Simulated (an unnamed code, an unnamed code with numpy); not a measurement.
# ZnCdTe2: gap against V/V0, fitted and tested on a withheld row

System: ZnCdTe2, 1 Zn, 1 Cd and 2 Te in the cell, space group R3m. Cell as run: a = 7.722, b = 7.722, c = 7.722 Å, angles 33.3, 33.3, 33.3°, 4 atoms. From the study “ZnCdTe2: band edges against volume”.

Method: DFT PBEsol, scalar-relativistic, plane waves, PAW (unnamed code). Settings shared by all rows: cutoff 420 eV, 9×9×9 k-mesh. A parabola through the 4 points from -2.3 to 3.2 GPa with the conduction minimum at Γ gives a gap of 0.71 eV and a slope of 66 meV/GPa at zero pressure. Semilocal functionals usually give gaps that are too small, and light masses that are too light along with them. Spin–orbit coupling is left out, which can shift and split bands of the heavier elements.

The table, with one value held back:

| V/V0 | gap (eV) |
| --- | --- |
| 0.85 | 1.1951 |
| 0.9 | ? |
| 0.94 | 0.8950 |
| 0.97 | 0.8021 |
| 1.03 | 0.6274 |
| 1.06 | 0.5458 |

Q: Choose a law, fit it, and give the withheld gap (V/V0 = 0.9).

**Law.** While the same band edges bound the gap, it moves smoothly with the deformation; a parabola in u = ln(V/0.97) holds the slope and its change. In symbols, E_g = c0 + c1 u + c2 u², with gap in eV.

**Fit.** Least squares on 5 rows gives c0 = 0.802277, c1 = -2.92708 and c2 = 0.364501.

| V/V0 | u | computed | fit | computed − fit |
| --- | --- | --- | --- | --- |
| 0.85 | -0.13206 | 1.1951 | 1.19518 | -0.00008 |
| 0.94 | -0.031416 | 0.8950 | 0.89459 | 0.00041 |
| 0.97 | 0 | 0.8021 | 0.80228 | -0.00018 |
| 1.03 | 0.060018 | 0.6274 | 0.62791 | -0.00051 |
| 1.06 | 0.088728 | 0.5458 | 0.54543 | 0.00037 |

The slope at u = 0 is -2.93 eV per unit of ln V, the volume deformation potential of the gap.

**Prediction.** At V/V0 = 0.9, u = -0.074901, so the law predicts 1.02356 eV. The computed value is 1.0238 eV, 0.00024 above the prediction (under 0.1 % of it). The row lies between fitted rows, so this is an interpolation. The miss is smaller than the rms residual of the fit, 0.00035.

Wall times in the study that this comes from, which may hold more runs than are used here (unnamed code, PBEsol, ZnCdTe2, 4 atoms, cutoff 420 eV), all on 4 threads of Arm Neoverse V2, shared host:

| run | k-mesh | dense mesh | runs | wall time |
| --- | --- | --- | --- | --- |
| SCF | 6×6×6 | – | 1 | 3.5 s |
| cell relaxation | 9×9×9 | – | 8 | 22 to 61 s each |
| SCF, dense-mesh levels and bands, from a saved state | 9×9×9 | 12×12×12 | 6 | 24 to 31 s each |
| SCF and states at listed k-points, from a saved state | 9×9×9 | – | 6 | 20 to 26 s each |

[Hosts, paths, dates, database ids (printed as entryN), source tags and the programs' standing remarks are cut or masked in the printed files.]
